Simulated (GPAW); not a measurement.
# Angle-resolved view of bilayer T-SnBr2, part 3 of 4

Wanted: the bands by layer, the work function or ionisation potential, and valence spectra of bilayer T-SnBr2. Spin–orbit coupling is left out of the bands unless a step names it.

GPAW 26.7.0; DFT, PBEsol, PAW datasets of GPAW, plane waves, scalar-relativistic.

So far, gap on the k-mesh (eV): step 2 (the crystal that the slab is cut from) 1.82.

## 4. Bands by layer

This is the main run. States are solved along the surface zone's path and weighed by where they lie along the normal, since photoemission sees the top layers.

run.py reads:

```python
import json
import numpy as np
from ase import Atoms
from ase.parallel import paropen
from gpaw import GPAW, PW, FermiDirac, Mixer, MixerDif, setup_paths

setup_paths.insert(0, '.')
atoms = Atoms(['Br', 'Sn', 'Br', 'Br', 'Sn', 'Br'],
              cell=[[4.32981, 0.0, 0.0], [-2.164905, 3.749725, 0.0], [0.0, 0.0, 24.905507]],
              scaled_positions=[[0.333333, 0.666667, 0.69721], [-0.0, 0.0, 0.631755], [0.666667, 0.333333, 0.566118], [0.333333, 0.666667, 0.433882], [0.0, -0.0, 0.368245], [0.666667, 0.333333, 0.30279]],
              pbc=(True, True, True))
params = dict(mode=PW(420),
              xc='PBEsol',
              kpts={'size': (6, 6, 1), 'gamma': True},
              occupations=FermiDirac(0.02),
              nbands=-13,
              maxiter=200,
              txt='gs.txt',
              mixer=Mixer(0.05, 8, 80))
atoms.calc = calc = GPAW(**params)
atoms.get_potential_energy()
ef = calc.get_fermi_level()
nk, ns = len(calc.get_ibz_k_points()), calc.get_number_of_spins()
out = dict(free=atoms.get_potential_energy(force_consistent=True), ef=ef, nel=calc.get_number_of_electrons(), cell=atoms.cell[:], frac=atoms.get_scaled_positions(wrap=False),
           eig=[[calc.get_eigenvalues(k, s) for k in range(nk)] for s in range(ns)], forces=atoms.get_forces(apply_constraint=False))
out['v'] = calc.get_electrostatic_potential().mean(axis=(0, 1))
out['site_potential'] = calc.get_atomic_electrostatic_potentials()
dos = calc.dos(shift_fermi_level=False)
e = ef + np.arange(-30, 12, 0.05)
out['e'], out['dos'] = e - ef, dos.raw_dos(e, width=0.12)
kpts = [[0.333333, 0.333333, 0.0], [0.316667, 0.316667, 0.0], [0.3, 0.3, 0.0], [0.283333, 0.283333, 0.0], ..., [0.35, 0.3, 0.0]]  # list cut here
bands = calc.fixed_density(kpts=kpts, symmetry='off', txt='bands.txt', convergence={'bands': -3})
out['band_e'] = [[bands.get_eigenvalues(k, s) for k in range(len(kpts))] for s in range(ns)]
bands.write('bands.gpw', mode='all')
with paropen('out.json', 'w') as f:
    json.dump(out, f, default=lambda a: a.tolist())
```

Run with:

```bash
gpaw-setup -f PBEsol Br > setup.log
gpaw-setup -f PBEsol Sn > setup.log
OMP_NUM_THREADS=1 mpirun -n 4 gpaw python run.py > run.log
```

Numbers of over 12 decimals in the logs are rounded to 6 here.

Output:

```text
__  _  _
 | _ |_)|_||  |
 |__||  | ||/\| - 26.7.0

units:  Angstrom and eV
cores:  4
OpenMP: True

Versions:

Paths:

Git-hashes:

OMP_NUM_THREADS: 1

Environment variables:
  GPAW_CPUPY:          False
  GPAW_DEBUG:          False
  GPAW_MPI_BACKEND:    cgpaw
  GPAW_MPI_OPTIONS:    None
  GPAW_NO_C_EXTENSION: False
  GPAW_NO_GPU_MPI:     False
  GPAW_TRACE:          False
  GPAW_USE_GPUS:       False

Input parameters:
  mode=PW(ecut=420.0),
  kpts=MonkhorstPack(size=(6, 6, 1), gamma=True),
  maxiter=200,
  mixer=Pulay(name='pulay', nmaxold=8, beta=0.05, weight=80, sigma=0.015, g_ss=None),
  nbands=-13,
  occupations=Occupations(name='fermi-dirac', width=0.02, fixmagmom=False),
  xc=XC(name='PBEsol')

Diagonalizing LCAO Hamiltonian
Converting LCAO to pw mode

         Br

       Sn
             Br

         Br

       Sn

             Br

Atoms  # Å, Bohr magnetons
|   | symbol |         x |        y |         z |    initial magnetic moments |
|---|--------|-----------|----------|-----------|-----------------------------|
| 0 |     Br | -0.000002 | 2.499818 | 17.364369 | ( 0.0000,  0.0000,  0.0000) |
| 1 |     Sn |  0.000000 | 0.000000 | 15.734179 | ( 0.0000,  0.0000,  0.0000) |
| 2 |     Br |  2.164907 | 1.249907 | 14.099456 | ( 0.0000,  0.0000,  0.0000) |
| 3 |     Br | -0.000002 | 2.499818 | 10.806051 | ( 0.0000,  0.0000,  0.0000) |
| 4 |     Sn |  0.000000 | 0.000000 |  9.171328 | ( 0.0000,  0.0000,  0.0000) |
| 5 |     Br |  2.164907 | 1.249907 |  7.541138 | ( 0.0000,  0.0000,  0.0000) |

Unit cell  # Å
| periodic |         x |        y |         z |   lengths |     angles |
|----------|-----------|----------|-----------|-----------|------------|
|      yes |  4.329810 | 0.000000 |  0.000000 |  4.329810 |  90.000000 |
|      yes | -2.164905 | 3.749725 |  0.000000 |  4.329810 |  90.000000 |
|      yes |  0.000000 | 0.000000 | 24.905507 | 24.905507 | 120.000003 |

Number of symmetries: 2
Symmetry operations  # r_c * U_cc + t_c -> r_c
|   | kind |            matrix            |
|---|------|------------------------------|
| 0 |  E   |  1, 0, 0,  0, 1, 0,  0, 0, 1 |
| 1 |  i   | -1, 0, 0,  0,-1, 0,  0, 0,-1 |

BZ-sampling:
  Number of BZ points: 36
  Number of IBZ points: 20

  Monkhorst-Pack size: [6, 6, 1]
  Monkhorst-Pack shift: [0.083333, 0.083333, 0.0]

K-points  # in reciprocal-cell coordinates
|     |                                coordinates |     weight |
|-----|--------------------------------------------|------------|
|   0 | (  0.00000000,   0.00000000,   0.00000000) | 0.02777778 |
|   1 | (  0.00000000,   0.16666667,   0.00000000) | 0.05555556 |
|   2 | (  0.00000000,   0.33333333,   0.00000000) | 0.05555556 |
|   3 | (  0.00000000,   0.50000000,   0.00000000) | 0.02777778 |
|   4 | (  0.16666667,  -0.33333333,   0.00000000) | 0.05555556 |
|   5 | (  0.16666667,  -0.16666667,   0.00000000) | 0.05555556 |
|   6 | (  0.16666667,   0.00000000,   0.00000000) | 0.05555556 |
|   7 | (  0.16666667,   0.16666667,   0.00000000) | 0.05555556 |
|   8 | (  0.16666667,   0.33333333,   0.00000000) | 0.05555556 |
|   9 | (  0.16666667,   0.50000000,   0.00000000) | 0.05555556 |
| ... |                                            |            |
|  19 | (  0.50000000,   0.50000000,   0.00000000) | 0.02777778 |

Plane wave coefficients: 7937
Cutoff: 420.0 eV

Spin-components: 1 (collinear spins)
Bands:           41
Projectors:      32
Spin-degeneracy: 2
Datatype:        complex128

  Storage: CPU
  Wave functions: 104_133_440 bytes (26_033_360 per core)
  Projectors: 66_035_840 bytes (16_508_960 per core)

Parallelization:
  kpt:    4
  domain: 1
  band:   1

Density:
  Valence electrons: 56.0
  Components: 1
  Grid points: [ 21  21 120]
  Charge: 0.0  # |e|

Potential:
  Grid points: [ 21  21 120]

species:
  Br:
    name:    Bromine
    Z:       35.0
    valence: 7
    core:    28
    charge:  0.0  # [|e|]
    compensation charges:
      type: gauss
      rc: 0.35  # [Å]
      lmax: 2
    cutoffs:
      filter: 1.98  # [Å]
      core: 2.38  # [Å]
    projectors
    | kind |    occ | energy [eV] | rcut [Å] |
    |------|--------|-------------|----------|
    |   4s |  2.000 |     -20.120 |    1.111 |
    |   4p |  5.000 |      -7.856 |    1.111 |
    |    s |        |       7.091 |    1.111 |
    |    p |        |      19.355 |    1.111 |
    |    d |        |       0.000 |    1.111 |

    Using partial waves for Br as LCAO basis

  Sn:
    name:    Tin
    Z:       50.0
    valence: 14
    core:    36
    charge:  0.0  # [|e|]
    compensation charges:
      type: gauss
      rc: 0.38  # [Å]
      lmax: 2
    cutoffs:
      filter: 2.23  # [Å]
      core: 2.35  # [Å]
    projectors
    | kind |    occ | energy [eV] | rcut [Å] |
    |------|--------|-------------|----------|
    |   5s |  2.000 |     -10.584 |    1.201 |
    |   5p |  2.000 |      -3.711 |    1.270 |
    |   4d | 10.000 |     -25.798 |    1.185 |
    |    s |        |      16.628 |    1.201 |
    |    p |        |      23.501 |    1.270 |
    |    d |        |       1.413 |    1.185 |

    Using partial waves for Sn as LCAO basis

Reference energy: -619293.232946  # eV

eigensolver:
  PPCG
  Converge bands: occupied
  niter=2

density mixing:
  Pulay-Mixer
  Linear mixing parameters: 0.05
  Old densities: 8
  Fourier metric: weight=80, sigma=0.015

occupation numbers:
  Fermi-Dirac:
    width: 0.0200  # eV

poisson solver:
  ecut: 3360.0  # eV

xc functional:
  name: PBEsol with 2 nearest neighbor stencil

Initialization done in: 1.640 s

convergence criteria:
- Maximum [total energy] change in last 3 cyles: 0.0005 eV / valence electron
- Maximum integral of absolute [dens]ity change: 0.0001 electrons / valence electron
- Maximum integral of absolute [eigenst]ate change: 4e-08 eV^2 / valence electron
maximum number of iterations: 200

SCF iterations
|iter     |     time |      energy | eigst |  dens |
|---------|----------|-------------|-------|-------|
|iter:   1|       0s |  -20.863318 | -0.12 |       |
|iter:   2|       3s |  -20.781508 | -1.84 | -1.33 |
|iter:   3|       7s |  -20.448386 | -2.19 | -1.39 |
|iter:   4|      10s |  -20.441849 | -2.30 | -1.65 |
|iter:   5|      13s |  -20.425756c| -2.67 | -1.77 |
|iter:   6|      16s |  -20.419043c| -4.41 | -2.04 |
|iter:   7|      20s |  -20.406458c| -3.74 | -2.10 |
|iter:   8|      23s |  -20.403097c| -4.09 | -2.53 |
|iter:   9|      26s |  -20.403784c| -4.44 | -2.88 |
|iter:  10|      29s |  -20.403029c| -4.53 | -2.82 |
|iter:  11|      33s |  -20.403015c| -6.18 | -3.38 |
|iter:  12|      36s |  -20.403017c| -7.42c| -4.05c|

Converged in 12 steps
SCF loop duration: 38.966 s (3.247 s/step)
Energy contributions relative to reference atoms: (reference = -619293.232946)

Energy contributions:
  Kinetic:          30.787366
  Coulomb:         -33.009930
  Zero:             -0.039342
  External:          0.000000
  Xc:              -18.141110
  Entropy:          -0.000000
  Spinorbit:         0.000000
  ----------------------------
  Free energy:     -20.403017
  Extrapolated:    -20.403017

dipole moment: (-14.756496, -25.558997, -0.000046)  # |e|*Ang

Fermi level: -0.904
Eigenvalues  # (at kpt = [0.000, 0.000, 0.000])
| band index |      eig [eV] | occ [0-2] |
|------------|---------------|-----------|
|          0 |       -22.822 |     2.000 |
|        ... |               |           |
|         20 |        -4.010 |     2.000 |
|         21 |        -3.908 |     2.000 |
|         22 |        -3.908 |     2.000 |
|         23 |        -3.861 |     2.000 |
|         24 |        -3.861 |     2.000 |
|         25 |        -3.750 |     2.000 |
|         26 |        -3.032 |     2.000 |
|         27 |        -2.598 |     2.000 |
|         28 |        -0.307 |     0.000 |
|         29 |        -0.195 |     0.000 |
|         30 |         1.281 |     0.000 |
|         31 |         1.281 |     0.000 |
|         32 |         1.339 |     0.000 |
|         33 |         1.339 |     0.000 |
|         34 |         3.629 |     0.000 |
|         35 |         3.759 |     0.000 |
|        ... |               |           |
|         40 |         6.004 |     0.000 |

Gap: 1.864 eV
Transition (v -> c):
  (s=0, k=14, n=27, [0.33, 0.33, 0.00]) -> (s=0, k=0, n=28, [0.00, 0.00, 0.00])
Direct/indirect transitions are different
Direct gap: 2.291 eV
Transition at: (s=0, k=0, n=27, [0.00, 0.00, 0.00])

Forces  # eV/Ang
|        x |        y |        z |
|----------|----------|----------|
|  0.00015 |  0.00037 | -0.00196 |  # Br   0
|  0.00019 | -0.00017 | -0.00586 |  # Sn   1
|  0.00023 | -0.00050 |  0.00248 |  # Br   2
| -0.00023 |  0.00050 | -0.00248 |  # Br   3
| -0.00019 |  0.00017 |  0.00586 |  # Sn   4
| -0.00015 | -0.00037 |  0.00196 |  # Br   5

Force computation time: 0.346  # s
```

Wall time 3.1 min (4 MPI ranks of Arm Neoverse V1, shared host).

Numbers from this step:

```
Fermi energy                                                        : -0.9036 eV
ionisation potential, upper face                                    : 6.275 eV
upper vacuum level less the lowest empty level (Kohn–Sham affinity) : 4.412 eV
ionisation potential, lower face                                    : 6.275 eV
```

A(k,E), total over k along the path and E. Zero: valence-band maximum.

Ten even steps from '_' (0.1 eV⁻¹) to '@' (8.5 eV⁻¹), each cell a mean:
```
______________..::::::::::::::::::......::::::::::::..______
____________________________________________________________
....______________________________________..................
++++==------::::__________________..::==++++==============++
--====++++==------==================--....________..::====--
________..::====--::::::::::::::::......::::::::::::::______
________________::::..______..::::::............____________
____________________..::::::::______________________________
____________________________________________________________
____________________________________________________________
................______________________________________......
......::::::::::::::::::..::::::::::::::::::::::::::::::....
__________________....::::::......________........__________
==============++++**##@@@@@@##**++++++++++++++++++==========
::::----==++++++**##%%##**##%%%%##**++----------------::::::
::::--------==++++::..______..::--======++++++++++++==----::
****++++++==--..__________________..::--::........::--++****
........________________________________..::::::::::::......
____________________________________________________________
____________________________________________________________
______________________........______________________________
::::::::::::::::::::::::::::::::::::::::::::::::::::::::::::
```
Columns: k along the path (Å⁻¹) from 0 to 2.29; rows upwards: E (eV) from -6.43 to 6.23.

A(k,E), top over k along the path and E. Zero: valence-band maximum.

Ten even steps from '_' (0.04 eV⁻¹) to '@' (2.44 eV⁻¹), each cell a mean:
```
______________..::--------------::....::::::::::::::..______
____________________________________________________________
......__________________________________....::::::..........
****++======--::..______________..::--**************++++****
++++**##**++====++++****************++::............--++++++
______....--++++==--------------::::::::::::::::----::______
______________..::--::______..----::::::........____________
____________________::------::..____________________________
____________________________________________________________
____________________________________________________________
................______________________________________......
....::::::::::::------::::::::----------------::------::::..
__________________....::::::......______..........__________
========--======++**##@@@@@@##**++++++++++++++++++==========
--------==++++++**%%%%##**##%%%%##**++==--------------------
::----------==++++::..______..::--======++++++++++++==----::
##******++==--..__________________..::--::::......::==++**##
........________________________________..::::::::::::::....
____________________________________________________________
____________________________________________________________
__________________..............____________________________
----------------------::::::------------------::::::--------
```
Columns: k along the path (Å⁻¹) from 0 to 2.29; rows upwards: E (eV) from -6.43 to 6.23.

A(k,E), middle over k along the path and E. Zero: valence-band maximum.

Values in eV⁻¹, 12 rows by 16 columns, each cell a mean:
```
0.07 0.09 0.10 0.10 0.07 0.05 0.06 0.06 0.06 0.14 0.36 0.50 0.54 0.47 0.21 0.07
0.71 0.59 0.44 0.23 0.09 0.05 0.05 0.05 0.06 0.13 0.41 0.67 0.72 0.69 0.66 0.71
0.77 0.89 0.99 0.96 0.71 0.63 0.60 0.62 0.69 0.79 0.59 0.37 0.33 0.54 0.80 0.76
0.06 0.07 0.11 0.31 0.64 0.58 0.31 0.45 0.63 0.55 0.50 0.48 0.47 0.31 0.08 0.06
0.04 0.04 0.05 0.05 0.07 0.19 0.44 0.31 0.10 0.07 0.06 0.05 0.05 0.05 0.04 0.04
0.36 0.32 0.27 0.25 0.20 0.14 0.12 0.13 0.16 0.19 0.14 0.10 0.09 0.11 0.23 0.35
0.41 0.45 0.51 0.55 0.63 0.71 0.72 0.73 0.68 0.62 0.64 0.66 0.67 0.65 0.54 0.41
1.36 1.37 1.48 1.84 2.15 2.81 3.34 3.14 2.45 1.84 1.60 1.54 1.52 1.48 1.40 1.36
1.14 1.25 1.46 1.52 1.40 0.83 0.37 0.54 1.14 1.60 1.46 1.35 1.33 1.35 1.28 1.14
0.99 0.88 0.60 0.24 0.11 0.07 0.06 0.07 0.09 0.19 0.52 0.65 0.67 0.69 0.82 0.99
0.07 0.07 0.06 0.05 0.05 0.05 0.05 0.05 0.05 0.05 0.06 0.07 0.07 0.07 0.07 0.07
0.25 0.27 0.30 0.32 0.33 0.33 0.33 0.33 0.33 0.33 0.31 0.28 0.25 0.25 0.25 0.25
```
Columns: k along the path (Å⁻¹) from 0 to 2.29; rows upwards: E (eV) from -6.43 to 6.23.

Peaks of A(k,E) at the labelled points: for each region the eleven nearest the zero at most, each over 6 % of that point's highest, and the highest may be left out; weight and spread sum the levels within three half widths or 0.3 eV, so near peaks share levels. Peaks of the spectral function, the first 40 of 68 rows:

| point | weight on | E (eV) | A (1/eV) | weight near the peak | rms spread of levels (eV) |
| --- | --- | --- | --- | --- | --- |
| K | total | -3.39 | 7.535 | 5 | 0.155 |
| K | total | -3.05 | 4.995 | 6 | 0.206 |
| K | total | -1.87 | 5.597 | 4 | 0.127 |
| K | total | -1.65 | 5.556 | 4 | 0.127 |
| K | total | -0.09 | 3.329 | 2 | 0.085 |
| K | total | 3.79 | 5.425 | 4 | 0.145 |
| K | total | 4.07 | 5.817 | 6 | 0.264 |
| K | total | 4.41 | 4.979 | 4 | 0.179 |
| K | top | -3.37 | 2.414 | 1.837 | 0.199 |
| K | top | -3.05 | 1.444 | 1.837 | 0.199 |
| K | top | -1.87 | 1.669 | 1.157 | 0.127 |
| K | top | -1.67 | 1.564 | 1.157 | 0.127 |
| K | top | -0.11 | 1.056 | 0.635 | 0.085 |
| K | top | 3.79 | 2.042 | 1.524 | 0.145 |
| K | top | 4.07 | 2.174 | 2.143 | 0.257 |
| K | top | 4.41 | 1.606 | 1.385 | 0.178 |
| K | middle | -3.43 | 2.728 | 1.889 | 0.168 |
| K | middle | -3.03 | 2.114 | 1.528 | 0.172 |
| K | middle | -1.87 | 2.258 | 1.687 | 0.127 |
| K | middle | -1.65 | 2.435 | 1.687 | 0.127 |
| K | middle | -0.07 | 1.221 | 0.731 | 0.085 |
| K | middle | 3.79 | 1.341 | 0.952 | 0.145 |
| K | middle | 4.07 | 1.469 | 1.715 | 0.273 |
| K | middle | 4.41 | 1.767 | 1.231 | 0.174 |
| Γ | total | -5.97 | 4.074 | 2 | 0.034 |
| Γ | total | -1.79 | 15.34 | 10 | 0.114 |
| Γ | total | -0.87 | 2.94 | 2 | 0.217 |
| Γ | total | -0.43 | 2.651 | 2 | 0.217 |
| Γ | total | 1.93 | 3.855 | 2 | 0.056 |
| Γ | total | 3.49 | 8.257 | 4 | 0.029 |
| Γ | total | 5.87 | 3.713 | 2 | 0.065 |
| Γ | top | -5.97 | 1.619 | 0.796 | 0.034 |
| Γ | top | -1.79 | 4.377 | 2.811 | 0.114 |
| Γ | top | -0.87 | 1.024 | 0.661 | 0.216 |
| Γ | top | -0.43 | 0.787 | 0.661 | 0.216 |
| Γ | top | 1.93 | 1.21 | 0.625 | 0.056 |
| Γ | top | 3.49 | 3.341 | 1.623 | 0.029 |
| Γ | top | 5.89 | 1.341 | 0.728 | 0.065 |
| Γ | middle | -5.97 | 0.836 | 0.407 | 0.034 |
| Γ | middle | -1.79 | 6.587 | 4.377 | 0.114 |

From the valence-band maximum. Table of planar mean, electrostatic potential by z:

| z (Å) | planar mean, electrostatic potential (eV) |
| --- | --- |
| 0.0 | 6.28 |
| 0.5 | 6.28 |
| 1.0 | 6.28 |
| 1.5 | 6.28 |
| 2.0 | 6.28 |
| 2.5 | 6.28 |
| 3.0 | 6.28 |
| 3.5 | 6.28 |
| 4.0 | 6.27 |
| 4.5 | 6.27 |
| 5.0 | 6.26 |
| 5.5 | 6.22 |
| 6.0 | 6.01 |
| 6.5 | 4.96 |
| 7.0 | 0.365 |
| 7.5 | -7.34 |
| 8.0 | -3.01 |
| 8.5 | -1.99 |
| 9.0 | -8.79 |
| 9.5 | -6.63 |
| 10.0 | -1.14 |
| 10.5 | -5.05 |
| 11.0 | -5.77 |
| 11.5 | 2.47 |
| 12.0 | 5.47 |
| 12.5 | 5.95 |
| 13.0 | 5.20 |
| 13.5 | 1.28 |
| 14.0 | -6.94 |
| 14.5 | -3.75 |
| 15.0 | -1.54 |
| 15.5 | -8.01 |
| 16.0 | -7.60 |
| 16.5 | -1.34 |
| 17.0 | -4.27 |
| 17.5 | -6.51 |
| 18.0 | 1.72 |
| 18.5 | 5.30 |
| 19.0 | 6.08 |
| 19.5 | 6.24 |
| 20.0 | 6.27 |
| 20.5 | 6.27 |
| 21.0 | 6.27 |
| 21.5 | 6.28 |
| 22.0 | 6.28 |
| 22.5 | 6.28 |
| 23.0 | 6.28 |
| 23.5 | 6.28 |
| 24.0 | 6.28 |
| 24.5 | 6.28 |

(Continued in part 4 of 4.)

[Logs are printed without paths, hosts, clocks, repeated set-up lines and the standing remarks that a program may print on its own settings, such as how far it seeks lower states.]

[Hosts, paths, dates, database ids (printed as entryN), source tags and the programs' standing remarks are cut or masked in the printed files.]

[Maps of the electrostatic potential energy from the unnamed code leave out the sawtooth potential of an applied field or a dipole correction, so their vacuum need not be flat; work functions include it.]
